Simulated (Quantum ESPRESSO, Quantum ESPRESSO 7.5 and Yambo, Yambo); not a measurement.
## SiC (Moissanite): G0W0 on several meshes in Yambo

Wanted: mesh dependence of G0W0 for SiC (Moissanite).

Method: PBE and many-body steps on it, plane waves, in Quantum ESPRESSO 7.5 and Yambo 5.3.0.

Report form: the programs' logs are mostly left out.

## 1. Starting point

The structure is hexagonal, space group P6_3mc (No. 186). The conventional cell has a = 3.076 Å, b = 3.076 Å, c = 5.048 Å, α = 90.00°, β = 90.00°, γ = 120.00°. Nearest to Si lie 4 C at 1.87 to 1.94 Å. C has 4 Si at 1.87 to 1.94 Å nearest. Farther neighbours are not listed.

The cell and positions come from the Crystallography Open Database and are kept as given unless a step says otherwise.

## 2. Empty states on the mesh, 6×6×4 mesh, 273 bands

This step: Quantum ESPRESSO 7.5; DFT, PBE, plane waves, norm-conserving pseudopotentials.

The sums over transitions need many empty states on a uniform mesh; this step solves for them.

pw.in

```
&control
  calculation = 'nscf'
  prefix = 'x'
  outdir = 'o'
  pseudo_dir = 'pseudo'
/
&system
  ibrav = 0
  nat = 4
  ntyp = 2
  ecutwfc = 74.0
  nbnd = 273
  force_symmorphic = .true.
/
&electrons
  conv_thr = 1e-9
  electron_maxstep = 80
  diago_full_acc = .true.
  diago_thr_init = 5e-6
/
ATOMIC_SPECIES
  Si 28.085 Si.upf
  C 12.011 C.upf
CELL_PARAMETERS angstrom
  3.0760000000 0.0000000000 0.0000000000
  -1.5380000000 2.6638941420 0.0000000000
  0.0000000000 0.0000000000 5.0480000000
ATOMIC_POSITIONS crystal
  Si 0.3333333333 0.6666666667 0.0000000000
  Si 0.6666666667 0.3333333333 0.5000000000
  C 0.3333333333 0.6666666667 0.3850000000
  C 0.6666666667 0.3333333333 0.8850000000
K_POINTS automatic
  6 6 4 0 0 0
```

Command:

```bash
$ OMP_NUM_THREADS=1 mpirun -n 8 pw.x -nk 4 -in pw.in > pw.out
```

Wall time 26 s (8 MPI ranks of Intel Xeon Platinum 8488C (Sapphire Rapids), shared host); peak memory 0.78 GiB; 3.4 min of CPU time.

This step gave:

| Quantity | Value |
| --- | --- |
| gap | 2.329 eV |
| k of the valence top | 0, 0, 0 |
| k of the conduction bottom | 0.3333, 0.3333, 0 |
| least direct gap | 4.083 eV |
| k points computed | 24 |
| lowest point of the top converged band, above the valence top | 180.3664 eV |

On this mesh the gap is 2.329 eV.

The density comes from a self-consistent run that is not shown.

## 3. Conversion and set-up

This step: Yambo 5.3.0; conversion and set-up on PBE, plane waves, norm-conserving pseudopotentials.

The states are converted to the many-body program's format and the q mesh is built.

Command:

```bash
$ (cd o/x.save; p2y > p2y.log; mv SAVE ../..); yambo > setup.log
```

## 4. 6×6×4

G0W0 replaces the xc potential by the self-energy, built once from these orbitals. Only a window of levels is corrected, while the sums run over the empty bands that the input names.

This step: G0W0 on PBE, plane waves, norm-conserving pseudopotentials.

gw2.in

```
HF_and_locXC
gw0
dyson
ppa
em1d
rim_cut
RandQpts= 1000000
RandGvec= 1 RL
EXXRLvcs= 74 Ry
VXCRLvcs= 296 Ry
Chimod= "HARTREE"
% BndsRnXp
 1 | 116 |
%
NGsBlkXp= 10.5 Ry
% LongDrXp
 1 | 1 | 1 |
%
% GbndRnge
 1 | 116 |
%
DysSolver= "n"
ExtendOut
PPAPntXp= 27.21138 eV
% QPkrange
 1 | 1 | 7 | 10 |
 19 | 19 | 7 | 10 |
 10 | 10 | 7 | 10 |
%
```

Command:

```bash
$ OMP_NUM_THREADS=1 mpirun -n 8 yambo -F gw2.in -J gw2 -C gw2 > gw2.log
```

This step gave:

| Quantity | Value |
| --- | --- |
| G0W0 gap on the points computed | 2.924 eV |
| starting gap on the mesh | 2.329 eV |
| k of the valence top | 0, 0, 0 |
| k of the conduction bottom | 0.3333, 0.3333, 0 |
| least direct G0W0 gap on the computed points | 4.947 eV |
| Z at the valence top | 0.7988 |
| Z at the conduction bottom | 0.8280 |

The gap on the mesh goes from 2.33 eV to 2.92 eV, a correction of +0.59 eV.

## 5. Empty states on the mesh, 3×3×2 mesh, 116 bands

This step: Quantum ESPRESSO 7.5; DFT, PBE, plane waves, norm-conserving pseudopotentials.

Changes to pw.in since step 2:

```diff
@@ -11,3 +11,3 @@
   ecutwfc = 74.0
-  nbnd = 273
+  nbnd = 116
   force_symmorphic = .true.
@@ -33,2 +33,2 @@
 K_POINTS automatic
-  6 6 4 0 0 0
+  3 3 2 0 0 0
```

Command:

```bash
$ OMP_NUM_THREADS=1 mpirun -n 8 pw.x -nk 4 -in pw.in > pw.out
```

Elapsed: 3.4 s, on 8 MPI ranks; peak memory 0.51 GiB.

This step gave:

```
gap                                                           : 2.329 eV
k of the valence top                                          : 0, 0, 0
k of the conduction bottom                                    : 0.3333, 0.3333, 0
least direct gap                                              : 4.403 eV
k points computed                                             : 6
lowest point of the top converged band, above the valence top : 92.6067 eV
```

On this mesh the gap is 2.329 eV.

## 6. Conversion and set-up

This step: Yambo 5.3.0; conversion and set-up on PBE, plane waves, norm-conserving pseudopotentials.

Command:

```bash
$ (cd o/x.save; p2y > p2y.log; mv SAVE ../..); yambo > setup.log
```

## 7. 3×3×2

This step: G0W0 on PBE, plane waves, norm-conserving pseudopotentials.

gw11.in, as its differences from gw2.in of step 4:

```diff
@@ -26,4 +26,4 @@
  1 | 1 | 7 | 10 |
- 19 | 19 | 7 | 10 |
- 10 | 10 | 7 | 10 |
+ 5 | 5 | 7 | 10 |
+ 3 | 3 | 7 | 10 |
 %
```

Command:

```bash
$ OMP_NUM_THREADS=1 mpirun -n 8 yambo -F gw11.in -J gw11 -C gw11 > gw11.log
```

Numbers from this step:

- G0W0 gap on the points computed: 2.800 eV
- starting gap on the mesh: 2.329 eV
- k of the valence top: 0, 0, 0
- k of the conduction bottom: 0.3333, 0.3333, 0
- least direct G0W0 gap on the computed points: 5.232 eV
- Z at the valence top: 0.8012
- Z at the conduction bottom: 0.8293

Against G0W0 in Yambo (6×6×4 mesh, 116 bands, screening to 142.9 eV, Godby-Needs plasmon pole), the gap moves by −0.124 eV.

## 8. The runs together

```csv
run,mesh,bands,screening cutoff (eV),DFT gap (eV),gap on the mesh (eV),direct (eV)
6×6×4,6×6×4,116,142.9,2.329,2.924,4.947
3×3×2,3×3×2,116,142.9,2.329,2.800,5.232
```

## 9. Outcome

| Property | Result |
| --- | --- |
| 6×6×4 | 2.924 eV |
| 3×3×2 | 2.800 eV |
| known limits | not at the basis limit; coarse k mesh |

In words: 3×3×2: −0.124 eV against 6×6×4. Bands and cutoff are finite, so the gap is not at the basis limit. The miss can reach some tenths of an eV and take either sign; the mesh is an error of its own. In the G0W0 runs levels were corrected at 3 k points alone, so a gap called «on the mesh» is the least over those, and an edge elsewhere would be missed.

[Paths, hosts, dates, memory and timing lines, banners, echoed tables and standing remarks are left out of the program output.]

[Logs are printed without paths, hosts, clocks, repeated set-up lines and the standing remarks that a program may print on its own settings, such as how far it seeks lower states.]

[Runs of the session that timed out or met a known fault of the program may be left out.]

[Hosts, paths, dates, database ids (printed as entryN), source tags and the programs' standing remarks are cut or masked in the printed files.]
